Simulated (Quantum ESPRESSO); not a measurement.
# Monolayer T-MgBr2: surface electronic structure, part 2 of 5

Aim: the bands that angle-resolved photoemission would see on monolayer T-MgBr2, and the vacuum level.

Quantum ESPRESSO 7.5; DFT, PBEsol, plane waves, ultrasoft GBRV pseudopotentials, scalar-relativistic (the session's first sound run).

So far, gap on the k-mesh (eV): step 2 (relaxing the atoms) 4.85.

## 3. Self-consistent run

The self-consistent run comes first.

scf.in

```
&control
  calculation = 'scf'
  prefix = 'pes'
  outdir = './tmp'
  pseudo_dir = './pp'
  tprnfor = .true.
/
&system
  ibrav = 0
  nat = 3
  ntyp = 2
  ecutwfc = 40.0
  ecutrho = 200.0
  occupations = 'smearing'
  nbnd = 20
  smearing = 'fd'
  degauss = 0.00147
/
&electrons
  conv_thr = 1.8e-08
  mixing_beta = 0.3
  electron_maxstep = 120
  mixing_mode = 'local-TF'
/
ATOMIC_SPECIES
Br 79.9040 br_pbesol_v1.4.uspp.F.UPF
Mg 24.3050 mg_pbesol_v1.4.uspp.F.UPF
CELL_PARAMETERS angstrom
 3.810000230 0.000000000 0.000000000
 -1.905000110 3.299555450 0.000000000
 0.000000000 0.000000000 18.130000380
ATOMIC_POSITIONS crystal
Br 0.333333330 0.666666670 0.582739740
Mg 0.000000000 0.000000000 0.500000000
Br 0.666666670 0.333333330 0.417260260
K_POINTS automatic
12 12 1 0 0 0
```

Command:

```sh
$ OMP_NUM_THREADS=1 mpirun -n 4 pw.x -nk 4 -in scf.in > scf.out
```

The program printed:

```text
[banner, memory and clock lines left out]
Program PWSCF v.7.5 starts

          URL

     Message from routine setup:
     using ibrav=0 with symmetry is DISCOURAGED, use correct ibrav instead

     G-vector sticks info

     bravais-lattice index     =            0
     lattice parameter (alat)  =       7.1999  a.u.
     unit-cell volume          =    1538.0656 (a.u.)^3
     number of atoms/cell      =            3
     number of atomic types    =            2
     number of electrons       =        24.00
     number of Kohn-Sham states=           20
     kinetic-energy cutoff     =      40.0000  Ry
     charge density cutoff     =     200.0000  Ry
     scf convergence threshold =      1.8E-08
     mixing beta               =       0.3000
     number of iterations used =            8  local-TF  mixing
     Exchange-correlation= SLA  PW   PSX  PSC
                           (   1   4  10   8   0   0   0)

     celldm(1)=   7.199857  celldm(2)=   0.000000  celldm(3)=   0.000000
     celldm(4)=   0.000000  celldm(5)=   0.000000  celldm(6)=   0.000000

     crystal axes: (cart. coord. in units of alat)
               a(1) = (   1.000000   0.000000   0.000000 )
               a(2) = (  -0.500000   0.866025   0.000000 )
               a(3) = (   0.000000   0.000000   4.758530 )

     reciprocal axes: (cart. coord. in units 2 pi/alat)
               b(1) = (  1.000000  0.577351 -0.000000 )
               b(2) = (  0.000000  1.154701  0.000000 )
               b(3) = (  0.000000 -0.000000  0.210149 )

     PseudoPot. # 1 for Br read from file:
     ./pp/br_pbesol_v1.4.uspp.F.UPF
     Pseudo is Ultrasoft + core correction, Zval =  7.0
     Generated by new atomic code, or converted to UPF format
     Using radial grid of  879 points,  6 beta functions with:
                l(1) =   0
                l(2) =   0
                l(3) =   1
                l(4) =   1
                l(5) =   2
                l(6) =   2
     Q(r) pseudized with  8 coefficients,  rinner =    1.200   1.200   1.200
                                                       1.200   1.200

     PseudoPot. # 2 for Mg read from file:
     ./pp/mg_pbesol_v1.4.uspp.F.UPF
     Pseudo is Ultrasoft, Zval = 10.0
     Generated by new atomic code, or converted to UPF format
     Using radial grid of  821 points,  7 beta functions with:
                l(1) =   0
                l(2) =   0
                l(3) =   0
                l(4) =   1
                l(5) =   1
                l(6) =   2
                l(7) =   2
     Q(r) pseudized with  8 coefficients,  rinner =    1.200   1.200   1.200
                                                       1.200   1.200

     atomic species   valence    mass     pseudopotential
     Br                7.00    79.90400     Br( 1.00)
     Mg               10.00    24.30500     Mg( 1.00)

     12 Sym. Ops., with inversion, found

   Cartesian axes

     site n.     atom                  positions (alat units)
         1        Br     tau(   1) = (  -0.0000000   0.5773500   2.7729845  )
         2        Mg     tau(   2) = (   0.0000000   0.0000000   2.3792650  )
         3        Br     tau(   3) = (   0.5000000   0.2886750   1.9855455  )

     number of k points=    19  Fermi-Dirac smearing, width (Ry)=  0.0015
                       cart. coord. in units 2pi/alat
        k(    1) = (   0.0000000   0.0000000   0.0000000), wk =   0.0138889
        k(    2) = (   0.0000000   0.0962251   0.0000000), wk =   0.0833333
        k(    3) = (   0.0000000   0.1924502   0.0000000), wk =   0.0833333
        k(    4) = (   0.0000000   0.2886753   0.0000000), wk =   0.0833333
        k(    5) = (   0.0000000   0.3849004   0.0000000), wk =   0.0833333
        k(    6) = (   0.0000000   0.4811254   0.0000000), wk =   0.0833333
        k(    7) = (   0.0000000  -0.5773505   0.0000000), wk =   0.0416667
        k(    8) = (   0.0833333   0.1443376   0.0000000), wk =   0.0833333
        k(    9) = (   0.0833333   0.2405627   0.0000000), wk =   0.1666667
        k(   10) = (   0.0833333   0.3367878   0.0000000), wk =   0.1666667
        k(   11) = (   0.0833333   0.4330129   0.0000000), wk =   0.1666667
        k(   12) = (   0.0833333   0.5292380   0.0000000), wk =   0.1666667
        k(   13) = (   0.1666667   0.2886753   0.0000000), wk =   0.0833333
        k(   14) = (   0.1666667   0.3849004   0.0000000), wk =   0.1666667
        k(   15) = (   0.1666667   0.4811254   0.0000000), wk =   0.1666667
        k(   16) = (   0.1666667   0.5773505   0.0000000), wk =   0.0833333
        k(   17) = (   0.2500000   0.4330129   0.0000000), wk =   0.0833333
        k(   18) = (   0.2500000   0.5292380   0.0000000), wk =   0.1666667
        k(   19) = (   0.3333333   0.5773505   0.0000000), wk =   0.0277778

     Dense  grid:    73403 G-vectors     FFT dimensions: (  36,  36, 160)

     Smooth grid:    52667 G-vectors     FFT dimensions: (  30,  30, 144)

     Initial potential from superposition of free atoms

     starting charge      23.6997, renormalised to      24.0000

     negative rho (up, down):  4.353E-04 0.000E+00
     Starting wfcs are   13 randomized atomic wfcs +    7 random wfcs

     per-process dynamical memory:    62.0 Mb

     Self-consistent Calculation

     iteration #  1     ecut=    40.00 Ry     beta= 0.30
     Davidson diagonalization with overlap
     ethr =  1.00E-02,  avg # of iterations =  8.2

     Threshold (ethr) on eigenvalues was too large:
     Diagonalizing with lowered threshold

     Davidson diagonalization with overlap
     ethr =  3.05E-04,  avg # of iterations =  8.6

     negative rho (up, down):  1.103E-04 0.000E+00

     total energy              =    -206.49584392 Ry
     estimated scf accuracy    <       0.07191080 Ry

     iteration #  2     ecut=    40.00 Ry     beta= 0.30
     Davidson diagonalization with overlap
     ethr =  3.00E-04,  avg # of iterations =  1.3

     negative rho (up, down):  4.497E-07 0.000E+00

     total energy              =    -206.46489164 Ry
     estimated scf accuracy    <       0.04941213 Ry

     iteration #  3     ecut=    40.00 Ry     beta= 0.30
     Davidson diagonalization with overlap
     ethr =  2.06E-04,  avg # of iterations =  2.4

     negative rho (up, down):  4.953E-08 0.000E+00

     total energy              =    -206.47176242 Ry
     estimated scf accuracy    <       0.00318971 Ry

     iteration #  4     ecut=    40.00 Ry     beta= 0.30
     Davidson diagonalization with overlap
     c_bands:  1 eigenvalues not converged
     c_bands:  1 eigenvalues not converged
     ethr =  1.33E-05,  avg # of iterations = 13.4

     negative rho (up, down):  3.534E-08 0.000E+00

     total energy              =    -206.47244379 Ry
     estimated scf accuracy    <       0.00118760 Ry

     iteration #  5     ecut=    40.00 Ry     beta= 0.30
     Davidson diagonalization with overlap
     ethr =  4.95E-06,  avg # of iterations =  5.2

     negative rho (up, down):  1.385E-07 0.000E+00

     total energy              =    -206.47248193 Ry
     estimated scf accuracy    <       0.00028371 Ry

     iteration #  6     ecut=    40.00 Ry     beta= 0.30
     Davidson diagonalization with overlap
     ethr =  1.18E-06,  avg # of iterations =  9.0

     negative rho (up, down):  2.030E-05 0.000E+00

     total energy              =    -206.47249367 Ry
     estimated scf accuracy    <       0.00010415 Ry

     iteration #  7     ecut=    40.00 Ry     beta= 0.30
     Davidson diagonalization with overlap
     ethr =  4.34E-07,  avg # of iterations =  7.0

     negative rho (up, down):  1.534E-04 0.000E+00

     total energy              =    -206.47252120 Ry
     estimated scf accuracy    <       0.00000724 Ry

     iteration #  8     ecut=    40.00 Ry     beta= 0.30
     Davidson diagonalization with overlap
     ethr =  3.02E-08,  avg # of iterations =  6.8

     negative rho (up, down):  2.254E-04 0.000E+00

     total energy              =    -206.47252727 Ry
     estimated scf accuracy    <       0.00000071 Ry

     iteration #  9     ecut=    40.00 Ry     beta= 0.30
     Davidson diagonalization with overlap
     ethr =  2.94E-09,  avg # of iterations =  4.1

     negative rho (up, down):  1.212E-04 0.000E+00

     total energy              =    -206.47252707 Ry
     estimated scf accuracy    <       0.00000027 Ry

     iteration # 10     ecut=    40.00 Ry     beta= 0.30
     Davidson diagonalization with overlap
     ethr =  1.11E-09,  avg # of iterations =  5.1

     negative rho (up, down):  1.161E-04 0.000E+00

     total energy              =    -206.47252717 Ry
     estimated scf accuracy    <       0.00000019 Ry

     iteration # 11     ecut=    40.00 Ry     beta= 0.30
     Davidson diagonalization with overlap
     ethr =  7.88E-10,  avg # of iterations =  1.4

     negative rho (up, down):  9.624E-05 0.000E+00

     total energy              =    -206.47252709 Ry
     estimated scf accuracy    <       0.00000016 Ry

     iteration # 12     ecut=    40.00 Ry     beta= 0.30
     Davidson diagonalization with overlap
     ethr =  6.85E-10,  avg # of iterations =  2.0

     negative rho (up, down):  8.931E-05 0.000E+00

     total energy              =    -206.47252709 Ry
     estimated scf accuracy    <       0.00000002 Ry

     iteration # 13     ecut=    40.00 Ry     beta= 0.30
     Davidson diagonalization with overlap
     ethr =  9.71E-11,  avg # of iterations =  4.7

     negative rho (up, down):  7.941E-05 0.000E+00

     End of self-consistent calculation

          k = 0.0000 0.0000 0.0000 (  6603 PWs)   bands (ev):

   -77.7109 -44.6684 -44.6669 -44.6669 -17.6213 -17.0808  -6.8788  -4.4643
    -4.2712  -4.2712  -3.9349  -3.9349   0.9111   2.0220   3.1248   3.2172
     4.1661   5.0187   5.0187   5.2463

          k = 0.0000 0.0962 0.0000 (  6605 PWs)   bands (ev):

   -77.7109 -44.6684 -44.6671 -44.6669 -17.5874 -17.0620  -6.8463  -4.6718
    -4.3428  -4.3179  -4.1621  -3.9570   1.1969   2.3180   3.2102   3.2853
     4.1576   4.8570   5.1595   5.2108

          k = 0.0000 0.1925 0.0000 (  6581 PWs)   bands (ev):

   -77.7109 -44.6683 -44.6677 -44.6671 -17.4912 -17.0110  -6.7717  -5.2584
    -4.6876  -4.5158  -4.3107  -4.0305   1.8061   2.8442   3.4037   3.5104
     4.0959   4.8081   5.1176   5.4883

          k = 0.0000 0.2887 0.0000 (  6539 PWs)   bands (ev):

   -77.7108 -44.6686 -44.6681 -44.6673 -17.3500 -16.9434  -6.7506  -5.9234
    -5.1503  -4.7202  -4.3313  -4.1433   2.2004   2.7898   3.6018   3.9632
     4.4623   4.8172   5.3996   5.8236

          k = 0.0000 0.3849 0.0000 (  6570 PWs)   bands (ev):

   -77.7108 -44.6694 -44.6680 -44.6675 -17.1920 -16.8829  -6.9498  -6.4184
    -5.3336  -4.9014  -4.3901  -4.2598   1.9420   2.7975   3.6405   4.3754
     4.7319   5.3439   5.6060   5.7797

          k = 0.0000 0.4811 0.0000 (  6564 PWs)   bands (ev):

   -77.7108 -44.6700 -44.6679 -44.6676 -17.0557 -16.8523  -7.2486  -6.7009
    -5.2569  -5.0234  -4.4911  -4.3447   1.6303   2.7873   3.4261   4.6722
     5.2684   5.7320   5.9159   6.2226

          k = 0.0000-0.5774 0.0000 (  6588 PWs)   bands (ev):

   -77.7108 -44.6702 -44.6678 -44.6677 -16.9947 -16.8506  -7.3731  -6.8002
    -5.1756  -5.0662  -4.5575  -4.3756   1.5133   2.7901   3.3012   4.6918
     5.7057   6.0883   6.2417   6.5597

          k = 0.0833 0.1443 0.0000 (  6593 PWs)   bands (ev):

   -77.7109 -44.6683 -44.6675 -44.6670 -17.5223 -17.0270  -6.7920  -5.0383
    -4.6921  -4.3173  -4.3069  -4.0560   1.6490   2.7945   3.3413   3.4206
     4.0425   4.8545   5.0033   5.5099

          k = 0.0833 0.2406 0.0000 (  6562 PWs)   bands (ev):

[...]
4.1658   4.7968   5.1368   5.5808

          k = 0.0833 0.3368 0.0000 (  6554 PWs)   bands (ev):

[...]
4.6223   5.0355   5.4560   5.5476

          k = 0.0833 0.4330 0.0000 (  6572 PWs)   bands (ev):

[...]
5.0140   5.4940   5.7766   5.8958

          k = 0.0833 0.5292 0.0000 (  6574 PWs)   bands (ev):

[...]
5.3404   5.8098   6.3929   6.7016

          k = 0.1667 0.2887 0.0000 (  6559 PWs)   bands (ev):

[...]
4.4512   4.9057   5.1532   5.5629

          k = 0.1667 0.3849 0.0000 (  6564 PWs)   bands (ev):

[...]
4.9963   5.2703   5.4984   5.6891

          k = 0.1667 0.4811 0.0000 (  6581 PWs)   bands (ev):

[...]
5.3176   5.5662   6.1775   6.3588

          k = 0.1667 0.5774 0.0000 (  6588 PWs)   bands (ev):

   -77.7108 -44.6700 -44.6682 -44.6678 -16.9512 -16.8416  -7.2032  -6.6430
    -5.7133  -5.2960  -4.6763  -4.4879   2.1511   3.5962   3.8728   4.8190
     5.0585   6.3172   6.4091   6.7801

          k = 0.2500 0.4330 0.0000 (  6559 PWs)   bands (ev):

   -77.7108 -44.6696 -44.6683 -44.6678 -17.0125 -16.8355  -6.9941  -6.4554
    -5.9309  -5.2495  -4.8559  -4.3785   2.5275   3.7589   4.2235   4.9973
     5.3327   5.6339   5.7274   6.1089

          k = 0.2500 0.5292 0.0000 (  6577 PWs)   bands (ev):

   -77.7108 -44.6696 -44.6687 -44.6678 -16.9238 -16.8383  -7.0198  -6.4791
    -6.1285  -5.5265  -4.7328  -4.4870   2.4542   3.9880   4.2286   5.0525
     5.6244   6.0090   6.3034   6.6238

          k = 0.3333 0.5774 0.0000 (  6567 PWs)   bands (ev):

   -77.7107 -44.6692 -44.6692 -44.6678 -16.8653 -16.8653  -6.9043  -6.3767
    -6.3767  -5.7370  -4.6061  -4.6061   2.5087   4.1747   4.1747   5.6117
     6.0762   6.0762   6.1789   6.5597

     the Fermi energy is    -0.9784 ev

!    total energy              =    -206.47252710 Ry
     estimated scf accuracy    <          3.0E-09 Ry
     smearing contrib. (-TS)   =       0.00000000 Ry
     internal energy E=F+TS    =    -206.47252710 Ry

     The total energy is F=E-TS. E is the sum of the following terms:
     one-electron contribution =    -640.23079391 Ry
     hartree contribution      =     318.26636639 Ry
     xc contribution           =     -56.07136505 Ry
     ewald contribution        =     171.56326547 Ry

     convergence has been achieved in  13 iterations

     negative rho (up, down):  7.941E-05 0.000E+00

     Forces acting on atoms (cartesian axes, Ry/au):

     atom    1 type  1   force =    -0.00000000   -0.00000000    0.00145552
     atom    2 type  2   force =     0.00000000    0.00000000    0.00000000
     atom    3 type  1   force =     0.00000000    0.00000000   -0.00145552

     Total force =     0.002058     Total SCF correction =     0.000148

     XML data file, charge density, pseudopotentials, collected wavefunctions

                                        0.00s GPU  (     463 calls)
```

The job ended after 32 s (4 MPI ranks of Intel Xeon 6975P-C (Granite Rapids), shared host).

This step gave:

- free energy: -2809.2018 eV
- Fermi energy: -0.9784 eV

## 4. Planar potential and vacuum level

pp.x writes the bare plus Hartree potential and average.x takes its planar mean, whose flat part in the vacuum is the vacuum level.

pp.in

```
&inputpp
  prefix = 'pes'
  outdir = './tmp'
  filplot = 'v.dat'
  plot_num = 11
/
```

average.in

```
1
v.dat
1.0
400
3
3.779
```

Command:

```sh
$ OMP_NUM_THREADS=1 pp.x -in pp.in > pp.out
$ OMP_NUM_THREADS=1 average.x < average.in > average.out
```

The program printed:

```text
[banner, memory and clock lines left out]
Program POST-PROC v.7.5 starts

          URL

     ./tmp/pes.save/

     IMPORTANT: XC functional enforced from input :
     Exchange-correlation= PBESOL
                           (   1   4  10   8   0   0   0)
     Any further DFT definition will be discarded
     Please, verify this is what you really want

     G-vector sticks info

     negative rho (up, down):  7.941E-05 0.000E+00

     Calling punch_plot, plot_num =  11
     Writing data to file  v.dat
     Message from routine chdens:
     namelist plot not found or invalid, exiting
```

Wall time 4 s (1 MPI rank).

This step gave:

```
ionisation potential, upper face                                    : 7.346 eV
upper vacuum level less the lowest empty level (Kohn–Sham affinity) : 2.500 eV
ionisation potential, lower face                                    : 7.346 eV
```

From the valence-band maximum. Table of planar mean, electrostatic potential by z:

```csv
z (Å),"planar mean, electrostatic potential (eV)"
0.0,7.35
0.5,7.35
1.0,7.35
1.5,7.35
2.0,7.35
2.5,7.35
3.0,7.35
3.5,7.35
4.0,7.35
4.5,7.34
5.0,7.33
5.5,7.29
6.0,7.05
6.5,5.85
7.0,1.51
7.5,9.00
8.0,0.528
8.5,-0.843
9.0,-4.69
9.5,-1.74
10.0,-1.22
10.5,8.74
11.0,2.48
11.5,5.07
12.0,6.90
12.5,7.26
13.0,7.33
13.5,7.34
14.0,7.34
14.5,7.35
15.0,7.35
15.5,7.35
16.0,7.35
16.5,7.35
17.0,7.35
17.5,7.35
18.0,7.35
```

[end of part 2 of 5]

[Logs are printed without paths, hosts, clocks, repeated set-up lines and the standing remarks that a program may print on its own settings, such as how far it seeks lower states.]

[Hosts, paths, dates, database ids (printed as entryN), source tags and the programs' standing remarks are cut or masked in the printed files.]

[Maps of the electrostatic potential energy from the unnamed code leave out the sawtooth potential of an applied field or a dipole correction, so their vacuum need not be flat; work functions include it.]
